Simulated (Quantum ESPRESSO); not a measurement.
# TlCl: band edges, effective masses and transport, part 3 of 5

Wanted: the gap, valleys, effective masses and constant-relaxation-time transport of TlCl.

Quantum ESPRESSO 7.5; DFT LDA, scalar-relativistic, plane waves, PseudoDojo norm-conserving pseudopotentials.

So far, gap on the ground-state mesh (eV): step 2 (a first look on a coarse mesh) 2.18; step 3 (relaxing cell and atoms, occupations fixed, SCF threshold …) 1.73. The relaxed cell has a = 6.194 Å (conventional setting).

### Step 4. Ground state

The self-consistent density of the unstrained cell, on which its band runs build.

File scf.in:

```
 &control
    calculation='scf',
    prefix='x',
    outdir='./tmp',
    pseudo_dir='./pseudo',
    tprnfor=.true.,
    tstress=.true.,
 /
 &system
    ibrav=0,
    nat=2,
    ntyp=2,
    ecutwfc=62.0,
    occupations='fixed',
    nbnd=12,
 /
 &electrons
    conv_thr=1.0d-12,
    mixing_beta=0.7,
    electron_maxstep=100,
 /
ATOMIC_SPECIES
 Tl    204.3800  Tl.upf
 Cl     35.4500  Cl.upf
CELL_PARAMETERS angstrom
     0.000000000    3.096905610    3.096905610
     3.096905610    0.000000000    3.096905610
     3.096905610    3.096905610    0.000000000
ATOMIC_POSITIONS crystal
 Tl     0.000000000   0.000000000   0.000000000
 Cl     0.500000000   0.500000000   0.500000000
K_POINTS automatic
 6 6 6 0 0 0
```

The run is started by

```bash
> OMP_NUM_THREADS=1 mpirun -n 4 pw.x -nk 4 -in scf.in > scf.out
```

What it wrote:

```text
[banner, memory and clock lines left out]
Program PWSCF v.7.5

     Message from routine setup:
     using ibrav=0 with symmetry is DISCOURAGED, use correct ibrav instead

     G-vector sticks info

     bravais-lattice index     =            0
     lattice parameter (alat)  =       8.2764  a.u.
     unit-cell volume          =     400.8764 (a.u.)^3
     number of atoms/cell      =            2
     number of atomic types    =            2
     number of electrons       =        20.00
     number of Kohn-Sham states=           12
     kinetic-energy cutoff     =      62.0000  Ry
     charge density cutoff     =     248.0000  Ry
     scf convergence threshold =      1.0E-12
     mixing beta               =       0.7000
     number of iterations used =            8  plain     mixing
     Exchange-correlation= SLA  PW   NOGX NOGC
                           (   1   4   0   0   0   0   0)

     celldm(1)=   8.276407  celldm(2)=   0.000000  celldm(3)=   0.000000
     celldm(4)=   0.000000  celldm(5)=   0.000000  celldm(6)=   0.000000

     crystal axes: (cart. coord. in units of alat)
               a(1) = (   0.000000   0.707107   0.707107 )
               a(2) = (   0.707107   0.000000   0.707107 )
               a(3) = (   0.707107   0.707107   0.000000 )

     reciprocal axes: (cart. coord. in units 2 pi/alat)
               b(1) = ( -0.707107  0.707107  0.707107 )
               b(2) = (  0.707107 -0.707107  0.707107 )
               b(3) = (  0.707107  0.707107 -0.707107 )

     PseudoPot. # 1 for Tl read from file:
     ./pseudo/Tl.upf
     Pseudo is Norm-conserving + core correction, Zval = 13.0
     Using radial grid of 1936 points,  6 beta functions with:
                l(1) =   0
                l(2) =   0
                l(3) =   1
                l(4) =   1
                l(5) =   2
                l(6) =   2

     PseudoPot. # 2 for Cl read from file:
     ./pseudo/Cl.upf
     Pseudo is Norm-conserving + core correction, Zval =  7.0
     Using radial grid of 1016 points,  6 beta functions with:
                l(1) =   0
                l(2) =   0
                l(3) =   1
                l(4) =   1
                l(5) =   2
                l(6) =   2

     atomic species   valence    mass     pseudopotential
     Tl               13.00   204.38000     Tl( 1.00)
     Cl                7.00    35.45000     Cl( 1.00)

     48 Sym. Ops., with inversion, found

   Cartesian axes

     site n.     atom                  positions (alat units)
         1        Tl     tau(   1) = (   0.0000000   0.0000000   0.0000000  )
         2        Cl     tau(   2) = (   0.7071068   0.7071068   0.7071068  )

     number of k points=    16
                       cart. coord. in units 2pi/alat
        k(    1) = (   0.0000000   0.0000000   0.0000000), wk =   0.0092593
        k(    2) = (   0.1178511   0.1178511  -0.1178511), wk =   0.0740741
        k(    3) = (   0.2357023   0.2357023  -0.2357023), wk =   0.0740741
        k(    4) = (  -0.3535534  -0.3535534   0.3535534), wk =   0.0370370
        k(    5) = (   0.2357023   0.0000000  -0.0000000), wk =   0.0555556
        k(    6) = (   0.3535534   0.1178511  -0.1178511), wk =   0.2222222
        k(    7) = (  -0.2357023  -0.4714045   0.4714045), wk =   0.2222222
        k(    8) = (  -0.1178511  -0.3535534   0.3535534), wk =   0.2222222
        k(    9) = (   0.0000000  -0.2357023   0.2357023), wk =   0.1111111
        k(   10) = (   0.4714045   0.0000000  -0.0000000), wk =   0.0555556
        k(   11) = (  -0.1178511  -0.5892557   0.5892557), wk =   0.2222222
        k(   12) = (  -0.0000000  -0.4714045   0.4714045), wk =   0.1111111
        k(   13) = (  -0.7071068   0.0000000   0.0000000), wk =   0.0277778
        k(   14) = (  -0.2357023  -0.4714045   0.7071068), wk =   0.2222222
        k(   15) = (  -0.1178511  -0.3535534   0.5892557), wk =   0.2222222
        k(   16) = (  -0.7071068   0.2357023   0.0000000), wk =   0.1111111

     Dense  grid:    26469 G-vectors     FFT dimensions: (  45,  45,  45)

     Initial potential from superposition of free atoms

     starting charge      19.9964, renormalised to      20.0000
     Starting wfcs are   13 randomized atomic wfcs

     per-process dynamical memory:    21.6 Mb

     Self-consistent Calculation

     iteration #  1     ecut=    62.00 Ry     beta= 0.70
     Davidson diagonalization with overlap
     ethr =  1.00E-02,  avg # of iterations =  2.7

     Threshold (ethr) on eigenvalues was too large:
     Diagonalizing with lowered threshold

     Davidson diagonalization with overlap
     ethr =  3.14E-04,  avg # of iterations =  3.2

     total energy              =    -154.25384842 Ry
     estimated scf accuracy    <       0.05983534 Ry

     iteration #  2     ecut=    62.00 Ry     beta= 0.70
     Davidson diagonalization with overlap
     ethr =  2.99E-04,  avg # of iterations =  2.7

     total energy              =    -154.27146356 Ry
     estimated scf accuracy    <       0.03765398 Ry

     iteration #  3     ecut=    62.00 Ry     beta= 0.70
     Davidson diagonalization with overlap
     ethr =  1.88E-04,  avg # of iterations =  2.0

     total energy              =    -154.27928999 Ry
     estimated scf accuracy    <       0.00020268 Ry

     iteration #  4     ecut=    62.00 Ry     beta= 0.70
     Davidson diagonalization with overlap
     ethr =  1.01E-06,  avg # of iterations =  4.8

     total energy              =    -154.27936724 Ry
     estimated scf accuracy    <       0.00003751 Ry

     iteration #  5     ecut=    62.00 Ry     beta= 0.70
     Davidson diagonalization with overlap
     ethr =  1.88E-07,  avg # of iterations =  1.7

     total energy              =    -154.27935962 Ry
     estimated scf accuracy    <       0.00001358 Ry

     iteration #  6     ecut=    62.00 Ry     beta= 0.70
     Davidson diagonalization with overlap
     ethr =  6.79E-08,  avg # of iterations =  2.2

     total energy              =    -154.27936471 Ry
     estimated scf accuracy    <       0.00000356 Ry

     iteration #  7     ecut=    62.00 Ry     beta= 0.70
     Davidson diagonalization with overlap
     ethr =  1.78E-08,  avg # of iterations =  2.0

     total energy              =    -154.27936544 Ry
     estimated scf accuracy    <          7.0E-09 Ry

     iteration #  8     ecut=    62.00 Ry     beta= 0.70
     Davidson diagonalization with overlap
     ethr =  3.50E-11,  avg # of iterations =  5.2

     total energy              =    -154.27936546 Ry
     estimated scf accuracy    <          9.6E-10 Ry

     iteration #  9     ecut=    62.00 Ry     beta= 0.70
     Davidson diagonalization with overlap
     ethr =  4.80E-12,  avg # of iterations =  2.0

     total energy              =    -154.27936546 Ry
     estimated scf accuracy    <          1.9E-10 Ry

     iteration # 10     ecut=    62.00 Ry     beta= 0.70
     Davidson diagonalization with overlap
     ethr =  9.62E-13,  avg # of iterations =  2.1

     total energy              =    -154.27936546 Ry
     estimated scf accuracy    <          3.4E-12 Ry

     iteration # 11     ecut=    62.00 Ry     beta= 0.70
     Davidson diagonalization with overlap
     ethr =  1.00E-13,  avg # of iterations =  2.4

     End of self-consistent calculation

          k = 0.0000 0.0000 0.0000 (  3287 PWs)   bands (ev):

    -9.4031  -4.8710  -4.8710  -4.8710  -4.8553  -4.8553   0.6568   2.6670
     2.6670   2.6670  12.1061  12.1061

          k = 0.1179 0.1179-0.1179 (  3317 PWs)   bands (ev):

    -9.3403  -4.8774  -4.8774  -4.8725  -4.8511  -4.8511   0.1500   2.7267
     2.7267   3.3175  10.0844  11.0951

          k = 0.2357 0.2357-0.2357 (  3305 PWs)   bands (ev):

    -9.2089  -4.9133  -4.9133  -4.8799  -4.8191  -4.8191  -0.5097   2.8551
     2.8551   4.4075   7.9203   9.9031

          k =-0.3536-0.3536 0.3536 (  3316 PWs)   bands (ev):

    -9.1400  -4.9314  -4.9314  -4.8862  -4.8027  -4.8027  -0.7662   2.9247
     2.9247   5.1217   6.8515   9.4447

          k = 0.2357 0.0000-0.0000 (  3315 PWs)   bands (ev):

    -9.3265  -4.8815  -4.8811  -4.8509  -4.8509  -4.8460   0.1756   2.5355
     2.5355   3.6019   9.4849  11.3926

          k = 0.3536 0.1179-0.1179 (  3312 PWs)   bands (ev):

    -9.2336  -4.8868  -4.8784  -4.8702  -4.8269  -4.8133  -0.2069   2.5162
     2.5609   3.9987   8.4133  10.2483

          k =-0.2357-0.4714 0.4714 (  3293 PWs)   bands (ev):

    -9.1518  -4.9026  -4.8887  -4.8677  -4.8022  -4.7990  -0.5143   2.4512
     2.6908   4.3809   7.7185   9.7008

          k =-0.1179-0.3536 0.3536 (  3300 PWs)   bands (ev):

    -9.1662  -4.9155  -4.8899  -4.8654  -4.8176  -4.7942  -0.4840   2.2575
     2.8968   4.6170   7.5950   9.6676

          k = 0.0000-0.2357 0.2357 (  3309 PWs)   bands (ev):

    -9.2616  -4.8999  -4.8829  -4.8714  -4.8467  -4.8161  -0.1858   2.3716
     2.9129   4.0684   8.6809  10.1730

          k = 0.4714 0.0000-0.0000 (  3315 PWs)   bands (ev):

    -9.2160  -4.9025  -4.8275  -4.8064  -4.8064  -4.7952   0.1321   2.2438
     2.2438   3.0527   9.0177  11.2221

          k =-0.1179-0.5893 0.5893 (  3302 PWs)   bands (ev):

    -9.1745  -4.8973  -4.8447  -4.8034  -4.7898  -4.7298   0.2038   1.7152
     2.2754   3.0088   9.3721  10.1004

          k =-0.0000-0.4714 0.4714 (  3298 PWs)   bands (ev):

    -9.1493  -4.8827  -4.8787  -4.8285  -4.8021  -4.7491  -0.1040   1.5765
     2.5879   3.9037   8.4704   9.8497

          k =-0.7071 0.0000 0.0000 (  3306 PWs)   bands (ev):

    -9.1855  -4.9130  -4.8183  -4.7818  -4.7818  -4.6684   1.1159   1.1670
     2.0870   2.0870   9.9858  11.3670

          k =-0.2357-0.4714 0.7071 (  3301 PWs)   bands (ev):

    -9.1774  -4.8796  -4.8779  -4.8462  -4.8070  -4.7772  -0.1781   2.0223
     2.4805   3.9418   8.4468  10.0839

          k =-0.1179-0.3536 0.5893 (  3308 PWs)   bands (ev):

    -9.1493  -4.8904  -4.8539  -4.8534  -4.7930  -4.7504  -0.1237   1.8697
     2.1712   4.0798   8.4469   9.8686

          k =-0.7071 0.2357 0.0000 (  3306 PWs)   bands (ev):

    -9.1608  -4.8838  -4.8585  -4.8184  -4.7817  -4.6983   0.4406   1.3545
     1.8405   3.5010   9.6914   9.9017

     highest occupied, lowest unoccupied level (ev):     5.1217    6.8515

!    total energy              =    -154.27936546 Ry
     estimated scf accuracy    <          6.1E-13 Ry

     The total energy is the sum of the following terms:
     one-electron contribution =     -35.23154313 Ry
     hartree contribution      =      30.07045075 Ry
     xc contribution           =     -46.77982376 Ry
     ewald contribution        =    -102.33844932 Ry

     convergence has been achieved in  11 iterations

     Forces acting on atoms (cartesian axes, Ry/au):

     atom    1 type  1   force =     0.00000000    0.00000000   -0.00000000
     atom    2 type  2   force =     0.00000000    0.00000000   -0.00000000

     Total force =     0.000000     Total SCF correction =     0.000000

     Computing stress (Cartesian axis) and pressure

          total   stress  (Ry/bohr**3)                   (kbar)     P=       -0.16
  -0.00000106  -0.00000000  -0.00000000           -0.16       -0.00       -0.00
  -0.00000000  -0.00000106   0.00000000           -0.00       -0.16        0.00
  -0.00000000  -0.00000000  -0.00000106           -0.00       -0.00       -0.16

     XML data file, charge density, pseudopotentials, collected wavefunctions
```

Run time: 4.1 s. Hardware: 4 MPI ranks of Arm Neoverse V2, shared host; peak memory 0.08 GiB; 16 s of CPU time.

At this level the gap is 1.73 eV on the k-mesh of the self-consistent run, which can miss the band edges.

### Step 5. Band mesh and path

Transport needs the bands over the whole zone. They are solved at fixed density on 18×18×18 points, with empty bands.

File nscf.in:

```
 &control
  verbosity = 'high'
    calculation='nscf',
    prefix='x',
    outdir='./tmp',
    pseudo_dir='./pseudo',
 /
 &system
  nbnd = 18
    ibrav=0,
    nat=2,
    ntyp=2,
    ecutwfc=62.0,
    occupations='fixed',
 /
 &electrons
  diago_full_acc = .true.
  diago_thr_init = 1.0d-9
    conv_thr=1.0d-12,
    mixing_beta=0.7,
    electron_maxstep=100,
 /
ATOMIC_SPECIES
 Tl    204.3800  Tl.upf
 Cl     35.4500  Cl.upf
CELL_PARAMETERS angstrom
     0.000000000    3.096905610    3.096905610
     3.096905610    0.000000000    3.096905610
     3.096905610    3.096905610    0.000000000
ATOMIC_POSITIONS crystal
 Tl     0.000000000   0.000000000   0.000000000
 Cl     0.500000000   0.500000000   0.500000000
K_POINTS automatic
 18 18 18 0 0 0
```

The run is started by

```bash
> OMP_NUM_THREADS=1 mpirun -n 4 pw.x -nk 4 -in nscf.in > nscf.out
```

What it wrote:

```text
[banner, memory and clock lines left out]
Program PWSCF v.7.5

     Atomic positions and unit cell read from directory:
     ./tmp/x.save/

     Message from routine setup:
     using ibrav=0 with symmetry is DISCOURAGED, use correct ibrav instead

     G-vector sticks info

     bravais-lattice index     =            0
     lattice parameter (alat)  =       8.2764  a.u.
     unit-cell volume          =     400.8764 (a.u.)^3
     number of atoms/cell      =            2
     number of atomic types    =            2
     number of electrons       =        20.00
     number of Kohn-Sham states=           18
     kinetic-energy cutoff     =      62.0000  Ry
     charge density cutoff     =     248.0000  Ry
     Exchange-correlation= SLA  PW   NOGX NOGC
                           (   1   4   0   0   0   0   0)

     celldm(1)=   8.276407  celldm(2)=   0.000000  celldm(3)=   0.000000
     celldm(4)=   0.000000  celldm(5)=   0.000000  celldm(6)=   0.000000

     crystal axes: (cart. coord. in units of alat)
               a(1) = (   0.000000   0.707107   0.707107 )
               a(2) = (   0.707107   0.000000   0.707107 )
               a(3) = (   0.707107   0.707107   0.000000 )

     reciprocal axes: (cart. coord. in units 2 pi/alat)
               b(1) = ( -0.707107  0.707107  0.707107 )
               b(2) = (  0.707107 -0.707107  0.707107 )
               b(3) = (  0.707107  0.707107 -0.707107 )

     PseudoPot. # 1 for Tl read from file:
     ./pseudo/Tl.upf
     Pseudo is Norm-conserving + core correction, Zval = 13.0
     Using radial grid of 1936 points,  6 beta functions with:
                l(1) =   0
                l(2) =   0
                l(3) =   1
                l(4) =   1
                l(5) =   2
                l(6) =   2

     PseudoPot. # 2 for Cl read from file:
     ./pseudo/Cl.upf
     Pseudo is Norm-conserving + core correction, Zval =  7.0
     Using radial grid of 1016 points,  6 beta functions with:
                l(1) =   0
                l(2) =   0
                l(3) =   1
                l(4) =   1
                l(5) =   2
                l(6) =   2

     atomic species   valence    mass     pseudopotential
     Tl               13.00   204.38000     Tl( 1.00)
     Cl                7.00    35.45000     Cl( 1.00)

     48 Sym. Ops., with inversion, found

   Cartesian axes

     site n.     atom                  positions (alat units)
         1        Tl     tau(   1) = (   0.0000000   0.0000000   0.0000000  )
         2        Cl     tau(   2) = (   0.7071068   0.7071068   0.7071068  )

   Crystallographic axes

     site n.     atom                  positions (cryst. coord.)
         1        Tl     tau(   1) = (  0.0000000  0.0000000  0.0000000  )
         2        Cl     tau(   2) = (  0.5000000  0.5000000  0.5000000  )

     number of k points=   195
                       cart. coord. in units 2pi/alat
        k(    1) = (   0.0000000   0.0000000   0.0000000), wk =   0.0003429
        k(    2) = (   0.0392837   0.0392837  -0.0392837), wk =   0.0027435
        k(    3) = (   0.0785674   0.0785674  -0.0785674), wk =   0.0027435
        k(    4) = (   0.1178511   0.1178511  -0.1178511), wk =   0.0027435
        k(    5) = (   0.1571348   0.1571348  -0.1571348), wk =   0.0027435
        k(    6) = (   0.1964186   0.1964186  -0.1964186), wk =   0.0027435
        [...]

                       cryst. coord.
        k(    1) = (   0.0000000   0.0000000   0.0000000), wk =   0.0003429
        k(    2) = (  -0.0000000  -0.0000000   0.0555556), wk =   0.0027435
        k(    3) = (  -0.0000000  -0.0000000   0.1111111), wk =   0.0027435
        k(    4) = (   0.0000000   0.0000000   0.1666667), wk =   0.0027435
        k(    5) = (  -0.0000000  -0.0000000   0.2222222), wk =   0.0027435
        k(    6) = (  -0.0000000  -0.0000000   0.2777778), wk =   0.0027435
        [...]

     Dense  grid:    26469 G-vectors     FFT dimensions: (  45,  45,  45)

     Dynamical RAM for                 wfc:       0.91 MB

     Dynamical RAM for     wfc (w. buffer):       0.91 MB

     Dynamical RAM for           str. fact:       0.81 MB

     Dynamical RAM for           local pot:       0.00 MB

     Dynamical RAM for          nlocal pot:       1.82 MB

     Dynamical RAM for                qrad:       2.53 MB

     Dynamical RAM for          rho,v,vnew:       3.30 MB

     Dynamical RAM for           G-vectors:       1.72 MB

     Dynamical RAM for          h,s,v(r/c):       0.06 MB

     Dynamical RAM for          <psi|beta>:       0.01 MB

     Dynamical RAM for                 psi:       1.82 MB

     Dynamical RAM for                hpsi:       1.82 MB

     Dynamical RAM for      wfcinit/wfcrot:       1.82 MB

     The potential is recalculated from file :
     ./tmp/x.save/charge-density

     Starting wfcs are   13 randomized atomic wfcs +    5 random wfcs

     Band Structure Calculation
     Davidson diagonalization with overlap

     Computing kpt #:     1  of    49 on this pool

     Computing kpt #:     2  of    49 on this pool

     Computing kpt #:     3  of    49 on this pool

     Computing kpt #:     4  of    49 on this pool

     Computing kpt #:     5  of    49 on this pool

     Computing kpt #:     6  of    49 on this pool

     Computing kpt #:     7  of    49 on this pool

     Computing kpt #:     8  of    49 on this pool

     Computing kpt #:     9  of    49 on this pool

     Computing kpt #:    10  of    49 on this pool

     Computing kpt #:    11  of    49 on this pool

     Computing kpt #:    12  of    49 on this pool

     Computing kpt #:    13  of    49 on this pool

     Computing kpt #:    14  of    49 on this pool

     Computing kpt #:    15  of    49 on this pool

     Computing kpt #:    16  of    49 on this pool

[...]
Computing kpt #:    42  of    49 on this pool

     Computing kpt #:    43  of    49 on this pool

     Computing kpt #:    44  of    49 on this pool

     Computing kpt #:    45  of    49 on this pool

     Computing kpt #:    46  of    49 on this pool

     Computing kpt #:    47  of    49 on this pool

     Computing kpt #:    48  of    49 on this pool

     Computing kpt #:    49  of    49 on this pool

     ethr =  1.00E-09,  avg # of iterations = 34.7

     End of band structure calculation

          k = 0.0000 0.0000 0.0000 (  3287 PWs)   bands (ev):

    -9.4031  -4.8710  -4.8710  -4.8710  -4.8553  -4.8553   0.6568   2.6670
     2.6670   2.6670  12.1061  12.1061  12.1061  13.5421  13.5421  13.5421
    15.1537  15.2321

          k = 0.0393 0.0393-0.0393 (  3326 PWs)   bands (ev):

    -9.3956  -4.8711  -4.8698  -4.8698  -4.8567  -4.8567   0.5812   2.6740
     2.6740   2.7586  11.7071  11.9395  11.9395  13.5473  13.6308  13.6308
    15.4205  15.5435

          k = 0.0786 0.0786-0.0786 (  3323 PWs)   bands (ev):

    -9.3739  -4.8716  -4.8699  -4.8699  -4.8575  -4.8575   0.3910   2.6946
     2.6946   2.9966  10.9225  11.5529  11.5529  13.4582  13.8357  13.8357
    15.9660  16.4116

          k = 0.1179 0.1179-0.1179 (  3317 PWs)   bands (ev):

    -9.3403  -4.8774  -4.8774  -4.8726  -4.8511  -4.8511   0.1500   2.7267
     2.7267   3.3175  10.0844  11.0951  11.0951  13.3663  14.1065  14.1065
    16.6581  17.1251

     [... levels at further points cut ...]
          k =-0.7071 0.3143-0.0000 (  3292 PWs)   bands (ev):

    -9.1534  -4.8732  -4.8636  -4.8409  -4.7817  -4.7044   0.3257   1.5119
     1.6807   3.8742   9.2166   9.8883   9.9276  14.2017  15.1538  17.4809
    18.1100  18.9786

     highest occupied, lowest unoccupied level (ev):     5.1217    6.8515

     XML data file, pseudopotentials, collected wavefunctions
```

Elapsed: 31 s, on 4 MPI ranks; peak memory 0.08 GiB; 2.1 min of CPU time.

This step gave:

- gap on the band mesh: 1.730 eV

(Continued in part 4 of 5.)

[Launcher and loader lines and one remark on files are left out of these logs.]

[Logs are printed without paths, hosts, clocks, repeated set-up lines and the standing remarks that a program may print on its own settings, such as how far it seeks lower states.]

[Hosts, paths, dates, database ids (printed as entryN), source tags and the programs' standing remarks are cut or masked in the printed files.]
